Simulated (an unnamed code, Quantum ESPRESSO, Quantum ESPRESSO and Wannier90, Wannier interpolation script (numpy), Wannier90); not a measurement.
**CdAg: intrinsic spin Hall effect**

Aim: the intrinsic spin Hall conductivity of CdAg and its change with filling.

Main program and level: Quantum ESPRESSO and Wannier90; PBE, plane waves, spinors with spin–orbit coupling; Wannier interpolation.

### Step 1. The starting structure

The structure is orthorhombic, space group Cmmm (No. 65). Conventional cell: a = 3.361 Å, b = 4.799 Å, c = 4.693 Å, α = 90.00°, β = 90.00°, γ = 90.00°. Nearest to Cd lie 4 Ag at 2.89 Å and 4 Cd at 2.93 Å. Nearest to Ag lie 4 Cd at 2.89 Å and 4 Ag at 2.93 Å. Farther neighbours are not listed.

Coordinates:

```cif
data_structure
_symmetry_space_group_name_H-M 'Cmmm'
_symmetry_Int_Tables_number 65
_cell_length_a 3.3612
_cell_length_b 4.7986
_cell_length_c 4.6934
_cell_angle_alpha 90.000
_cell_angle_beta 90.000
_cell_angle_gamma 90.000
_cell_volume 75.70
loop_
_atom_site_label
_atom_site_type_symbol
_atom_site_symmetry_multiplicity
_atom_site_Wyckoff_symbol
_atom_site_fract_x
_atom_site_fract_y
_atom_site_fract_z
_atom_site_occupancy
Cd1 Cd 2 c 0.50000 0.00000 0.50000 1
Ag1 Ag 2 a 0.00000 0.00000 0.00000 1
```

The cell is taken from the Materials Project. The cell comes from a database of computed structures and need not be a phase that has been made.

### Step 2. Self-consistent run

A spin Hall current needs spin–orbit coupling here, so the states are spinors from the start. The run fixes the density and the energy scale for the windows of the Wannier step.

scf.in reads:

```
&control
  calculation = 'scf', prefix = 'w', outdir = './tmp', pseudo_dir = './pseudo'
/
&system
  ibrav = 0, nat = 2, ntyp = 2
  ecutwfc = 87
  occupations = 'smearing', smearing = 'fd', degauss = 0.003675
  nbnd = 55
  noncolin = .true., lspinorb = .true.
/
&electrons
  conv_thr = 1e-09, mixing_beta = 0.4, mixing_mode = 'plain', electron_maxstep = 100
/
CELL_PARAMETERS angstrom
 1.68062160 -2.39927887 0.00000000
 1.68062160 2.39927887 0.00000000
 0.00000000 0.00000000 4.69335226
ATOMIC_SPECIES
 Cd 1.0 Cd.upf
 Ag 1.0 Ag.upf
ATOMIC_POSITIONS crystal
 Cd 0.50000000 0.50000000 0.50000000
 Ag 0.00000000 0.00000000 0.00000000
K_POINTS automatic
 8 8 5 0 0 0
```

The run is started by

```sh
$ OMP_NUM_THREADS=1 mpirun -n 2 pw.x -nk 2 -in scf.in > scf.out
```

Log:

```text
[excerpt: banner, timings and solver notes left out]
Program PWSCF v.7.5 starts
     bravais-lattice index     =            0
     lattice parameter (alat)  =       5.5356  a.u.
     unit-cell volume          =     255.4232 (a.u.)^3
     number of atoms/cell      =            2
     number of atomic types    =            2
     number of electrons       =        39.00
     number of Kohn-Sham states=           55
     kinetic-energy cutoff     =      87.0000  Ry
     charge density cutoff     =     348.0000  Ry
     scf convergence threshold =      1.0E-09
     mixing beta               =       0.4000
     number of iterations used =            8  plain     mixing
     Exchange-correlation= PBE
                           (   1   4   3   4   0   0   0)
     Non magnetic calculation with spin-orbit
     celldm(1)=   5.535649  celldm(2)=   0.000000  celldm(3)=   0.000000
     celldm(4)=   0.000000  celldm(5)=   0.000000  celldm(6)=   0.000000
     crystal axes: (cart. coord. in units of alat)
               a(1) = (   0.573720  -0.819051   0.000000 )
               a(2) = (   0.573720   0.819051   0.000000 )
               a(3) = (   0.000000   0.000000   1.602188 )
     reciprocal axes: (cart. coord. in units 2 pi/alat)
               b(1) = (  0.871505 -0.610462  0.000000 )
               b(2) = (  0.871505  0.610462 -0.000000 )
               b(3) = ( -0.000000  0.000000  0.624146 )
     PseudoPot. # 1 for Cd read from file:
     ./pseudo/Cd.upf
     Pseudo is Norm-conserving + core correction, Zval = 20.0
     Generated using ONCVPSP code by D. R. Hamann
     PseudoPot. # 2 for Ag read from file:
     ./pseudo/Ag.upf
     Pseudo is Norm-conserving + core correction, Zval = 19.0
     Generated using ONCVPSP code by D. R. Hamann
     atomic species   valence    mass     pseudopotential
     Cd               20.00     1.00000     Cd( 1.00)
     Ag               19.00     1.00000     Ag( 1.00)
      8 Sym. Ops., with inversion, found
   Cartesian axes
     site n.     atom                  positions (alat units)
         1        Cd     tau(   1) = (   0.5737204   0.0000000   0.8010940  )
         2        Ag     tau(   2) = (   0.0000000   0.0000000   0.0000000  )
     number of k points=    63  Fermi-Dirac smearing, width (Ry)=  0.0037
                       cart. coord. in units 2pi/alat
        k(    1) = (   0.0000000   0.0000000   0.0000000), wk =   0.0031250
        k(    2) = (   0.0000000   0.0000000   0.1248293), wk =   0.0062500
[... cut ...]
   -45.8376 -45.8376 -42.8315 -42.8315 -37.7483 -37.7483 -37.7298 -37.7298
     6.5414   6.5414   6.8454   6.8454   7.3386   7.3386   7.7170   7.7170
     8.4346   8.4346  10.8310  10.8310  11.4363  11.4363  11.9868  11.9868
    12.2758  12.2758  13.2188  13.2188  14.8590  14.8590  17.6867  17.6867
    20.9715  20.9715  21.5491  21.5491  21.7550  21.7550  25.8098  25.8098
    26.9927  26.9927  27.0842  27.0842  28.0906  28.0906  28.6441
          k =-0.8715 0.0000 0.1248 (  3516 PWs)   bands (ev):
   -86.5749 -86.5749 -75.7968 -75.7968 -51.6831 -51.6831 -45.8857 -45.8857
   -45.8379 -45.8379 -42.8316 -42.8316 -37.7484 -37.7484 -37.7299 -37.7299
     6.5717   6.5717   6.8779   6.8779   7.3911   7.3911   7.7987   7.7987
     8.4387   8.4387  10.7362  10.7362  11.1832  11.1832  11.8508  11.8508
    12.2201  12.2201  13.2138  13.2138  15.4956  15.4956  17.6626  17.6626
    20.3847  20.3847  20.7513  20.7513  21.8520  21.8520  26.3882  26.3882
    27.3672  27.3672  27.7695  27.7695  28.2327  28.2327  28.3896
          k =-0.8715 0.0000 0.2497 (  3514 PWs)   bands (ev):
   -86.5749 -86.5749 -75.7968 -75.7968 -51.6831 -51.6831 -45.8856 -45.8856
   -45.8379 -45.8379 -42.8317 -42.8317 -37.7485 -37.7485 -37.7300 -37.7300
     6.6216   6.6216   6.9324   6.9324   7.4824   7.4824   7.9455   7.9455
     8.4469   8.4469  10.5661  10.5661  10.8414  10.8414  11.6224  11.6224
    12.1628  12.1628  13.2086  13.2086  16.9042  16.9042  17.6086  17.6086
    18.9211  18.9211  19.6008  19.6008  23.1138  23.1138  25.4460  25.4460
    26.3925  26.3925  27.7979  27.7979  30.6785  30.6786  31.6044
     the Fermi energy is    16.6698 ev
!    total energy              =    -660.62348156 Ry
     estimated scf accuracy    <          9.3E-10 Ry
     smearing contrib. (-TS)   =      -0.00017414 Ry
     internal energy E=F+TS    =    -660.62330742 Ry
     The total energy is F=E-TS. E is the sum of the following terms:
     one-electron contribution =    -294.61658411 Ry
     hartree contribution      =     165.09314152 Ry
     xc contribution           =     -94.79819931 Ry
     ewald contribution        =    -436.30166551 Ry
     convergence has been achieved in   9 iterations
     XML data file, charge density, pseudopotentials, collected wavefunctions
     Called by init_run:
     Called by electrons:
     Called by c_bands:
     Called by *egterg:
     Called by h_psi:
                                        0.00s GPU  (    1239 calls)
     General routines
     Parallel routines
=------------------------------------------------------------------------------=
   JOB DONE.
=------------------------------------------------------------------------------=
=------------------------------------------------------------------------------=
   JOB DONE.
=------------------------------------------------------------------------------=
```

Wall time 2.7 min (2 MPI ranks of Arm Neoverse V2, shared host).

This step gave:

```
Fermi energy : 16.67 eV
```

The run, held to time reversal, converged; its Fermi energy lies at 16.67 eV on this program's zero.

### Step 3. Reference path

A path that lies mostly off the mesh serves as the test of the interpolation.

bands.in reads:

```
&control
  calculation = 'bands', prefix = 'w', outdir = './tmp', pseudo_dir = './pseudo', verbosity = 'low'
/
&system
  ibrav = 0, nat = 2, ntyp = 2
  ecutwfc = 87
  occupations = 'smearing', smearing = 'fd', degauss = 0.003675
  nbnd = 55
  noncolin = .true., lspinorb = .true.
/
&electrons
  conv_thr = 1e-09, mixing_beta = 0.4, mixing_mode = 'plain', electron_maxstep = 100, diago_full_acc = .true.
/
CELL_PARAMETERS angstrom
 1.68062160 -2.39927887 0.00000000
 1.68062160 2.39927887 0.00000000
 0.00000000 0.00000000 4.69335226
ATOMIC_SPECIES
 Cd 1.0 Cd.upf
 Ag 1.0 Ag.upf
ATOMIC_POSITIONS crystal
 Cd 0.50000000 0.50000000 0.50000000
 Ag 0.00000000 0.00000000 0.00000000
K_POINTS crystal_b
6
 0.00000000 0.00000000 0.00000000 10
 -0.50000000 0.50000000 0.00000000 10
 -0.37266437 0.62733563 0.00000000 10
 0.37266437 0.37266437 0.00000000 10
 0.00000000 0.00000000 0.00000000 10
 0.00000000 0.00000000 0.50000000 10
```

The run is started by

```sh
$ OMP_NUM_THREADS=1 mpirun -n 2 pw.x -nk 2 -in bands.in > bands.out
```

Log:

```text
[excerpt: banner, timings and solver notes left out]
[banner, memory and clock lines left out]
     bravais-lattice index     =            0
     lattice parameter (alat)  =       5.5356  a.u.
     unit-cell volume          =     255.4232 (a.u.)^3
     number of atoms/cell      =            2
     number of atomic types    =            2
     number of electrons       =        39.00
     number of Kohn-Sham states=           55
     kinetic-energy cutoff     =      87.0000  Ry
     charge density cutoff     =     348.0000  Ry
     Exchange-correlation= PBE
[...]
-86.5803 -86.5803 -75.8065 -75.8065 -51.6642 -51.6642 -45.8377 -45.8377
   -45.8303 -45.8303 -42.8014 -42.8014 -37.7302 -37.7302 -37.6602 -37.6602
     6.7173   6.7173   6.7676   6.7676   7.7067   7.7067   7.8354   7.8354
     8.1196   8.1196   9.5042   9.5042  10.0293  10.0293  11.0098  11.0098
    11.4169  11.4169  12.1200  12.1200  12.3145  12.3145  12.5659  12.5659
    26.0429  26.0429  26.3930  26.3930  29.5237  29.5237  30.6021  30.6021
    30.6655  30.6655  32.0346  32.0346  32.3530  32.3530  33.4708
     XML data file, pseudopotentials, collected wavefunctions
                                        0.00s GPU  (     918 calls)
                                        0.00s GPU  (     918 calls)
```

Wall time 1.7 min (2 MPI ranks).

### Step 4. States on the Wannier mesh

This interface needs every point of a uniform mesh, without symmetry, and many empty states for the outer window.

nscf.in reads:

```
&control
  calculation = 'nscf', prefix = 'w', outdir = './tmp', pseudo_dir = './pseudo', verbosity = 'low'
/
&system
  ibrav = 0, nat = 2, ntyp = 2
  ecutwfc = 87
  occupations = 'smearing', smearing = 'fd', degauss = 0.003675
  nbnd = 90
  noncolin = .true., lspinorb = .true.
  nosym = .true., noinv = .true.
/
&electrons
  conv_thr = 1e-09, mixing_beta = 0.4, mixing_mode = 'plain', electron_maxstep = 100, diago_full_acc = .true.
/
CELL_PARAMETERS angstrom
 1.68062160 -2.39927887 0.00000000
 1.68062160 2.39927887 0.00000000
 0.00000000 0.00000000 4.69335226
ATOMIC_SPECIES
 Cd 1.0 Cd.upf
 Ag 1.0 Ag.upf
ATOMIC_POSITIONS crystal
 Cd 0.50000000 0.50000000 0.50000000
 Ag 0.00000000 0.00000000 0.00000000
K_POINTS crystal
75
 0.0000000000 0.0000000000 0.0000000000 0.01333333
 0.0000000000 0.0000000000 0.3333333333 0.01333333
 0.0000000000 0.0000000000 0.6666666667 0.01333333
 ... (the rest of the uniform mesh)
```

The run is started by

```sh
$ OMP_NUM_THREADS=1 mpirun -n 2 pw.x -nk 2 -in nscf.in > nscf.out
```

Log:

```text
[excerpt: banner, timings and solver notes left out]
[banner, memory and clock lines left out]
     bravais-lattice index     =            0
     lattice parameter (alat)  =       5.5356  a.u.
     unit-cell volume          =     255.4232 (a.u.)^3
     number of atoms/cell      =            2
     number of atomic types    =            2
     number of electrons       =        39.00
     number of Kohn-Sham states=           90
     kinetic-energy cutoff     =      87.0000  Ry
     charge density cutoff     =     348.0000  Ry
[...]
37.4500  37.4500  38.1389  38.1389  39.9014  39.9014  40.6045  40.6045
    40.7226  40.7226  41.2848  41.2848  42.9614  42.9614  43.2996  43.2996
    44.0539  44.0539  44.4759  44.4759  47.8431  47.8431  48.5034  48.5034
    49.2329  49.2329  50.1145  50.1145  51.1771  51.1771  51.4567  51.4567
    53.3893  53.3893
     the Fermi energy is    16.6817 ev
     (compare with:    16.6698 eV, computed in scf)
     XML data file, pseudopotentials, collected wavefunctions
                                        0.00s GPU  (    1681 calls)
                                        0.00s GPU  (    1681 calls)
```

Wall time 6.2 min (2 MPI ranks).

### Step 5. Overlaps, projections and spin matrices

Overlaps between neighbouring points give spreads and the position operator; the spin matrices serve the spin current.

pw2wan.in reads:

```
&inputpp
  outdir = './tmp', prefix = 'w', seedname = 'w'
  write_mmn = .true., write_amn = .true., write_spn = .true., spn_formatted = .true.
/
```

The run is started by

```sh
$ OMP_NUM_THREADS=1 mpirun -n 2 pw2wannier90.x -in pw2wan.in > pw2wannier90.out
```

Log:

```text
[excerpt: banner, timings and solver notes left out]
[banner, memory and clock lines left out]
     Reading nscf_save data
     ./tmp/w.save/
     IMPORTANT: XC functional enforced from input :
     Exchange-correlation= PBE
                           (   1   4   3   4   0   0   0)
     Any further DFT definition will be discarded
     Please, verify this is what you really want
     Reading collected, re-writing distributed wavefunctions
      Spin CASE ( non-collinear )
  Wannier mode is: standalone
  -----------------
  *** Reading nnkp
  -----------------
[...]
0.573720    0.000000    0.801094  1  1  1    1.000000
[... cut ...]
  *** Compute  A projections
  Number of local k points =       75
  AMN calculated
  ---------------
  *** Compute  M
  ---------------
  Number of local k points =       75
  MMN calculated
  ------------------
  *** Compute  Spin
  ------------------
  Number of local k points =       75
  SPIN calculated
  *** Orbital terms are not computed
  *** SHC terms are not computed
  ----------------
  *** Write bands
  ----------------
  *** Plot info is not printed
  *** Parity info is not printed
  ------------
  *** Stop pp
  ------------
     Internal routines:
     Internal routines:
```

It took 66 s on 2 MPI ranks.

### Step 6. Wannier90

The subspace is chosen for smoothness across the zone with the frozen states kept; with no localisation steps the functions are the projections of the trial orbitals on that subspace.

w.win reads:

```
num_wann = 36
num_bands = 74
exclude_bands = 1-16
dis_win_max = 50.89
dis_froz_max = 19.67
dis_num_iter = 100
dis_conv_tol = 1e-7
dis_mix_ratio = 0.8
num_iter = 0
conv_tol = 1e-6
conv_window = 4
num_print_cycles = 50
guiding_centres = true
spinors = true
spn_formatted = true
write_u_matrices = true
begin projections
f=0.500000,0.500000,0.500000:s;p;d
f=0.000000,0.000000,0.000000:s;p;d
end projections
begin unit_cell_cart
ang
 1.68062160 -2.39927887 0.00000000
 1.68062160 2.39927887 0.00000000
 0.00000000 0.00000000 4.69335226
end unit_cell_cart
begin atoms_frac
Cd 0.50000000 0.50000000 0.50000000
Ag 0.00000000 0.00000000 0.00000000
end atoms_frac
mp_grid = 5 5 3
begin kpoints
 0.0000000000 0.0000000000 0.0000000000
 0.0000000000 0.0000000000 0.3333333333
 0.0000000000 0.0000000000 0.6666666667
 ... (the rest of the uniform mesh)
end kpoints
```

The run is started by

```sh
$ OMP_NUM_THREADS=1 mpirun -n 2 wannier90.x w > wannier90.out
```

Log:

```text
[excerpt: banners, tables of k-points and intermediate centres left out]
                                    SYSTEM
                                    ------
                              Lattice Vectors (Ang)
                    a_1     1.680622  -2.399279   0.000000
                    a_2     1.680622   2.399279   0.000000
                    a_3     0.000000   0.000000   4.693352
                   Unit Cell Volume:      37.84982  (Ang^3)
                        Reciprocal-Space Vectors (Ang^-1)
                    b_1     1.869304  -1.309390   0.000000
                    b_2     1.869304   1.309390  -0.000000
                    b_3    -0.000000   0.000000   1.338741
 *----------------------------------------------------------------------------*
 |   Site       Fractional Coordinate          Cartesian Coordinate (Ang)     |
 +----------------------------------------------------------------------------+
 | cd   1   0.50000   0.50000   0.50000   |    1.68062   0.00000   2.34668    |
 | ag   1   0.00000   0.00000   0.00000   |    0.00000   0.00000   0.00000    |
 *----------------------------------------------------------------------------*
                                ------------
                                K-POINT GRID
                                ------------
             Grid size =  5 x  5 x  3      Total points =   75
 *---------------------------------- MAIN ------------------------------------*
 |  Number of Wannier Functions               :                36             |
 |  Number of Objective Wannier Functions     :                36             |
 |  Number of input Bloch states              :                74             |
[... cut ...]
  WF centre and spread    4  (  1.680622,  0.000000,  2.346676 )     1.90499419
  WF centre and spread    5  (  1.680622,  0.000000,  2.346676 )     1.96808997
  WF centre and spread    6  (  1.680622, -0.000000,  2.346676 )     1.96808997
  WF centre and spread    7  (  1.680622, -0.000000,  2.346676 )     1.90122904
  WF centre and spread    8  (  1.680622, -0.000000,  2.346676 )     1.90122904
  WF centre and spread    9  (  1.680622,  0.000000,  2.346676 )     0.58989914
  WF centre and spread   10  (  1.680622, -0.000000,  2.346676 )     0.58989914
  WF centre and spread   11  (  1.680622, -0.000000,  2.346676 )     0.59667130
  WF centre and spread   12  (  1.680622,  0.000000,  2.346676 )     0.59667130
  WF centre and spread   13  (  1.680622,  0.000000,  2.346676 )     0.58563714
  WF centre and spread   14  (  1.680622,  0.000000,  2.346676 )     0.58563714
  WF centre and spread   15  (  1.680622, -0.000000,  2.346676 )     0.59122438
  WF centre and spread   16  (  1.680622,  0.000000,  2.346676 )     0.59122438
  WF centre and spread   17  (  1.680622,  0.000000,  2.346676 )     0.59177491
  WF centre and spread   18  (  1.680622, -0.000000,  2.346676 )     0.59177491
  WF centre and spread   19  (  0.000000,  0.000000,  0.000000 )     2.07176061
  WF centre and spread   20  (  0.000000,  0.000000,  0.000000 )     2.07176061
  WF centre and spread   21  (  0.000000,  0.000000, -0.000000 )     2.08580964
  WF centre and spread   22  ( -0.000000,  0.000000,  0.000000 )     2.08580964
  WF centre and spread   23  (  0.000000,  0.000000, -0.000000 )     2.05270920
  WF centre and spread   24  (  0.000000,  0.000000, -0.000000 )     2.05270920
  WF centre and spread   25  (  0.000000,  0.000000,  0.000000 )     2.04833752
  WF centre and spread   26  ( -0.000000, -0.000000, -0.000000 )     2.04833752
  WF centre and spread   27  ( -0.000000, -0.000000, -0.000000 )     0.66697937
  WF centre and spread   28  (  0.000000, -0.000000,  0.000000 )     0.66697937
  WF centre and spread   29  (  0.000000, -0.000000, -0.000000 )     0.66572654
  WF centre and spread   30  ( -0.000000, -0.000000, -0.000000 )     0.66572654
  WF centre and spread   31  ( -0.000000,  0.000000,  0.000000 )     0.68430177
  WF centre and spread   32  ( -0.000000,  0.000000, -0.000000 )     0.68430177
  WF centre and spread   33  (  0.000000,  0.000000,  0.000000 )     0.67039562
  WF centre and spread   34  (  0.000000, -0.000000,  0.000000 )     0.67039562
  WF centre and spread   35  (  0.000000,  0.000000, -0.000000 )     0.65968329
  WF centre and spread   36  ( -0.000000, -0.000000, -0.000000 )     0.65968329
  Sum of centres and spreads ( 30.251189,  0.000000, 42.240170 )    44.63281881
         Spreads (Ang^2)       Omega I      =    25.715097686
        ================       Omega D      =     0.000114867
                               Omega OD     =    18.917606279
    Final Spread (Ang^2)       Omega Total  =    44.632818831
 Writing checkpoint file w.chk... done
 *---------------------------------------------------------------------------*
 |                               PLOTTING                                    |
 *---------------------------------------------------------------------------*
 *===========================================================================*
 *===========================================================================*
 All done: wannier90 exiting
```

Numbers from this step:

- gauge-invariant spread: 25.72 Å²
- diagonal spread: 1.15e-4 Å²
- off-diagonal spread: 18.92 Å²
- total spread: 44.63 Å²

[end of part 1 of 2]

[Logs and program files are shortened in this print: banners, set-up blocks, solver, clock and traceback lines can be left out without a mark of their own.]

[Logs are printed without paths, hosts, clocks, repeated set-up lines and the standing remarks that a program may print on its own settings, such as how far it seeks lower states.]

[Hosts, paths, dates, database ids (printed as entryN), source tags and the programs' standing remarks are cut or masked in the printed files.]

[Where a cell is said to come from a database of computed structures, the database is the Materials Project.]

[Lattice constants of own cells that a recipe calls measured were typed without a cited source.]
